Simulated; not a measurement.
**SnI2 (model structure): convergence and level of theory in optics**

Settings are changed, step by step, from a base run on SnI2 (model structure). The cell was made here by substitution or stacking, whether or not such a phase is known.

Main program and level: unnamed code; DFT, PBE, plane-wave PAW, default files, scalar-relativistic, independent-particle optical response without local fields.

**1. Starting point**

The cell holds 3 atoms: 2 I and 1 Sn. Its edges and angles: a = 4.307 Å, b = 4.307 Å, c = 30.882 Å, α = 90.0°, β = 90.0°, γ = 120.0°. All Ge replaced by Sn in a single layer of GeI2. Vacuum lies along c. The height across the vacuum is the one that the program set for its solve, not the one typed.

**2. Relaxation**

Spectra hang on bond lengths, so the cell is first brought to its minimum.

This step: DFT, PBE, plane-wave PAW, default files, scalar-relativistic, relaxation.

The input, input.yaml:

```yaml
crystal:
  lattice:
    - [4.30744472, 0.0, 0.0]
    - [-2.15372236, 3.73035656, 0.0]
    - [0.0, 0.0, 19.395]
  atoms:
    - { symbol: I, position: [0.0, 0.0, 0.59128295] }
    - { symbol: I, position: [0.66666667, 0.33333333, 0.40871705] }
    - { symbol: Sn, position: [0.33333333, 0.66666667, 0.5] }
  periodic: [true, true, false]
kpoints:
  mp_grid: { grid: [7, 7, 1] }
scf:
  occupations: { method: fermi_dirac, width: 0.05 }
hamiltonian:
  xc: pbe
  pseudopotentials: { kind: paw }
output:
  forces: true
  stress: true
relax:
  f_tol: 0.02
  max_steps: 50
  cell: {}
```

The run is started by

```
$ dft run input.yaml --threads 4 --pin off --max-ram 8192MiB --backend cpu --events-out ev --progress --plain --runs-dir out
```

Numbers of over 12 decimals in the logs are rounded to 6 here.

The log of the run:

```text
[...]
F+E_penalty+E_count = -21051.62087098 eV   max|allowed force component| = 2.315e-3 eV/Å   (the final SCF, on the basis selected at the relaxed cell)
  cell:  # Å, volume = 560.2570 Å³
    - [4.576964, 0.0, 0]
    - [-2.288482, 3.963767, 0]
    - [0, 0, 30.881731261]
  atoms:
    - { symbol: I, position: [2.217392493831788e-18, 0, 0.373763] }
    - { symbol: I, position: [0.666667, 0.333333, 0.254279] }
    - { symbol: Sn, position: [0.333333, 0.666667, 0.314021] }
[key lines of the parts left out:]
SCF converged after 9 iterations
Free energy (F): -21051.620871 eV
Fermi energy:    -4.930691 eV
P = ½ c Tr σ = 0.0020 N/m
```

Elapsed: 9.2 s, on 4 threads of Intel Xeon Platinum 8488C (Sapphire Rapids), shared host; peak memory 0.95 GiB; 33 s of CPU time.

With the open boundary the program solves in a cell lengthened to 30.9 Å along the normal; volumes below are of that cell.

Step by step:

```csv
step,energy less that of the first step (eV),largest force component (eV/Å),volume (Å³)
1,0.0000,0.9497,496.22
2,-0.2325,0.0293,509.61
3,-0.2604,0.0253,525.02
4,-0.2842,0.0077,556.14
5,-0.2845,0.0018,560.26
6*,-0.2861,0.0023,560.26
```

Relaxation steps marked * repeat the geometry before them on a plane-wave basis chosen anew for their cell, so energy and pressure can jump there.

Forces are held to the 12 operations that the run works with; a distortion that breaks them can't arise in this run.

```csv
cell as run,before,after,change
a (Å),4.307,4.577,+6.3 %
b (Å),4.307,4.577,+6.3 %
```

The atoms that moved most (Å, along periodic axes as changes of fractional coordinates times the final cell, across vacuum about the mean position):

```csv
atom,dx,dy,dz,length
I2,0.000,0.000,-0.075,0.075
I1,0.000,0.000,0.075,0.075
```

Final coordinates:

```cif
data_structure
_symmetry_space_group_name_H-M 'P 1'
_symmetry_Int_Tables_number 1
_cell_length_a 4.5770
_cell_length_b 4.5770
_cell_length_c 30.8817
_cell_angle_alpha 90.000
_cell_angle_beta 90.000
_cell_angle_gamma 120.000
_cell_volume 560.26
loop_
_atom_site_label
_atom_site_type_symbol
_atom_site_fract_x
_atom_site_fract_y
_atom_site_fract_z
_atom_site_occupancy
I1 I 0.00000 0.00000 0.37376 1
I2 I 0.66667 0.33333 0.25428 1
Sn3 Sn 0.33333 0.66667 0.31402 1
```

The relaxation ends with a largest force component of 0.0023 eV/Å.

**3. Spectrum**

With the density converged, the vertical transitions are summed over the zone.

This step: DFT, PBE, plane-wave PAW, default files, scalar-relativistic, independent-particle optical response without local fields.

The input, input.yaml:

```yaml
crystal:
  lattice:
    - [4.5769642946, 0.0, 0.0]
    - [-2.2884821473, 3.9637673513, 0.0]
    - [0.0, 0.0, 18.69]
  atoms:
    - { symbol: I, position: [0.0, 0.0, 0.5987125386] }
    - { symbol: I, position: [0.6666666667, 0.3333333333, 0.4012874614] }
    - { symbol: Sn, position: [0.3333333333, 0.6666666667, 0.5] }
kpoints:
  mp_grid: { grid: [7, 7, 1] }
scf:
  occupations: { method: fixed }
hamiltonian:
  xc: pbe
  pseudopotentials: { kind: paw }
output:
  optics:
    e_range: [0, 10]
    de: 0.05
    sigma: 0.15
    nscf_kmesh: { grid: [12, 12, 1] }
    bands: { spectra_wanted_up_to: 10 }
```

The log of the run:

```text
[...]
Crystal: 3 atoms, lattice volume = 339.074 Å³
Basis set: ecut = 420 eV, 6657 PW (Γ)
Bands: 29, of which v1, the nominal top of the filled ones, is band 24 counted from 1 (23 counted from 0)
[...]
k-points: 8 of 49
[...]
SCF 1 converged in 9 iterations: F = -21051.620890 eV  dr2 = 6.77e-12
[...]
SCF converged after 9 iterations
Free energy (F): -21051.620890 eV
[...]
Fermi energy:    -1.998121 eV
[...]
(head of the table of spectra)
# eps_inf(xx yy zz) = 3.519044 3.519044 3.125727
# eps_inf_bands = all
# eps_inf_summed_bands(xx yy zz) = 3.467101 3.467101 3.074128
# eps_inf_completed(xx yy zz) = 3.519044 3.519044 3.125727
# k_sum = mesh_cells
# eps2_relative_error = 0.0009
# eps_inf_relative_error = 0.0038
# f_sum_n_eff(xx yy zz) = 19.336866 19.336866 19.340283 of n_electrons = 48.000000
# f_sum_n_eff_momentum_only(xx yy zz) = 15.495815 15.495815 15.532392
# n_bands = 58
# n_bands_set_by = photon_energy
# valid_up_to_ev = 14.217988
# evaluated_top_ev = 60.650000
# all_electron_strengths = true
# band_completion = completed
# lanczos_steps = 11
# wanted_up_to_ev = 10.000000
# change_inside_cells = 0.0015 (estimated)
```

Elapsed: 19 s, on 4 threads; peak memory 1.1 GiB.

This step gave:

- static polarisability along x: 3.747 Å
- onset (0.5 % absorbance, or the direct gap if higher): 2.439 eV
- strongest absorbance peak: 3.903 eV
- peak absorbance: 21.16 %
- least direct gap on the mesh: 2.438 eV
- bands summed: 58
- spectra valid up to: 14.22 eV
- program's estimate of the k-sum error in Im epsilon: 0.09 %
- electrons in the f-sum: 19.34

The absorbance of the free sheet, E ∥ x or y has structure finer than the step of the table below, so its rows give means over 0.25 eV, whole bins alone (the curve runs from 0 to 10 eV). Peaks (eV: height): 3.900: 21.2, 4.650: 14.6, 7.400: 14.0, 9.600: 9.65.

Absorbance of the free sheet, E ∥ x or y against photon energy; means over each step:

photon energy (eV), absorbance of the free sheet, E ∥ x or y (%) and a bar:
```
     2.00        0.0 
     2.25        0.0 
     2.50        1.0 ##
     2.75        3.3 #####
     3.00        9.8 ###############
     3.25       15.2 #######################
     3.50       17.5 ##########################
     3.75       19.8 ##############################
     4.00       19.3 #############################
     4.25       12.8 ###################
     4.50       12.7 ###################
     4.75       13.7 #####################
     5.00       11.6 #################
     5.25        5.8 #########
     5.50        1.6 ##
     5.75        3.3 #####
     6.00        4.5 #######
     6.25        3.2 #####
     6.50        2.9 ####
     6.75        3.5 #####
     7.00        5.0 ########
     7.25        9.8 ###############
     7.50       13.0 ####################
     7.75       11.1 #################
     8.00        9.9 ###############
     8.25        8.4 #############
     8.50        7.9 ############
     8.75        7.1 ###########
     9.00        7.7 ############
     9.25        8.4 #############
     9.50        9.3 ##############
     9.75        8.7 #############
```

**4. Functional LDA**

The cell stays as it is, so only the potential changes with the functional.

This step: DFT, LDA, plane-wave PAW, default files, scalar-relativistic, independent-particle optical response without local fields.

input.yaml: that of step 3 with these lines changed.

```diff
@@ -14,3 +14,3 @@
 hamiltonian:
-  xc: pbe
+  xc: lda
   pseudopotentials: { kind: paw }
```

The log of the run:

```text
[...]
Crystal: 3 atoms, lattice volume = 339.074 Å³
Basis set: ecut = 420 eV, 6657 PW (Γ)
Bands: 29, of which v1, the nominal top of the filled ones, is band 24 counted from 1 (23 counted from 0)
[...]
k-points: 8 of 49
[...]
SCF 1 converged in 10 iterations: F = -20592.431547 eV  dr2 = 6.81e-13
[...]
SCF converged after 10 iterations
Free energy (F): -20592.431547 eV
[...]
Fermi energy:    -2.272189 eV
[...]
(head of the table of spectra)
# eps_inf(xx yy zz) = 3.648744 3.648744 3.194079
# eps_inf_bands = all
# eps_inf_summed_bands(xx yy zz) = 3.596559 3.596559 3.142324
# eps_inf_completed(xx yy zz) = 3.648744 3.648744 3.194079
# k_sum = mesh_cells
# eps2_relative_error = 0.0009
# eps_inf_relative_error = 0.0038
# f_sum_n_eff(xx yy zz) = 19.374983 19.374983 19.384391 of n_electrons = 48.000000
# f_sum_n_eff_momentum_only(xx yy zz) = 15.501296 15.501296 15.541503
# n_bands = 58
# n_bands_set_by = photon_energy
# valid_up_to_ev = 14.339241
# evaluated_top_ev = 60.800000
# all_electron_strengths = true
# band_completion = completed
# lanczos_steps = 10
# wanted_up_to_ev = 10.000000
# change_inside_cells = 0.0017 (estimated)
```

The job ended after 18 s (4 threads; peak memory 1.3 GiB).

Numbers from this step:

```
static polarisability along x                         : 3.939 Å
onset (0.5 % absorbance, or the direct gap if higher) : 2.350 eV
strongest absorbance peak                             : 3.750 eV
peak absorbance                                       : 22.02 %
least direct gap on the mesh                          : 2.334 eV
spectra valid up to                                   : 14.34 eV
electrons in the f-sum                                : 19.37
```

The absorbance of the free sheet has structure finer than the step of the table below, so its rows give means over 0.5 eV, whole bins alone (the curve runs from 0 to 10 eV). Peaks (eV: height): base run 3.90: 21.2, 4.65: 14.6, 7.40: 14.0, 9.60: 9.65; functional LDA 3.75: 22.0, 4.55: 14.2, 5.85: 5.80, 7.35: 15.0, 9.50: 9.41.

The runs together. Table of absorbance of the free sheet by photon energy; means over each step:

```csv
photon energy (eV),base run (%),functional LDA (%)
1.5,0,0
2.0,0.00106,0.0107
2.5,1.18,1.79
3.0,9.60,11.8
3.5,17.5,19.2
4.0,18.3,16.6
4.5,12.8,12.9
5.0,10.9,9.00
5.5,2.32,1.88
6.0,4.16,4.32
6.5,3.02,3.14
7.0,5.36,6.58
7.5,12.3,12.7
8.0,9.82,8.97
8.5,7.84,7.37
9.0,7.67,7.79
9.5,9.15,8.95
```

The static polarisability goes from 3.75 to 3.94 Å, the least direct gap goes from 2.44 to 2.33 eV, the onset goes from 2.44 to 2.35 eV and the strongest peak goes from 3.90 to 3.75 eV, at about the same cost.

**5. Summary of results**

| Item | Value |
| --- | --- |
| static polarisability along x | 3.75 Å |
| onset (0.5 % absorbance, or the direct gap if higher) | 2.44 eV |
| strongest absorbance peak | 3.90 eV |
| peak absorbance | 21.2 % |

In words: The static polarisability moves in “functional LDA” (+5 %). In the base run the highest peak of the absorbance is 21.2 % of normally incident light, at 3.90 eV (E ∥ x, up to 10 eV). Excitons and phonon-assisted transitions are missing, and so are local fields; PBE gaps are as a rule too small, which pulls the onset down and the polarisability up. In the base run ε includes the program's bounded estimate of what the bands above those summed add. Spin-orbit coupling is left out although heavy atoms are present. In the base run the cell is 18.7 Å high, and the in-plane polarisability is (ε − 1) times that height over 4π; a run in another cell uses its own height.

[Logs are printed without paths, hosts, clocks, repeated set-up lines and the standing remarks that a program may print on its own settings, such as how far it seeks lower states.]

[Hosts, paths, dates, database ids (printed as entryN), source tags and the programs' standing remarks are cut or masked in the printed files.]
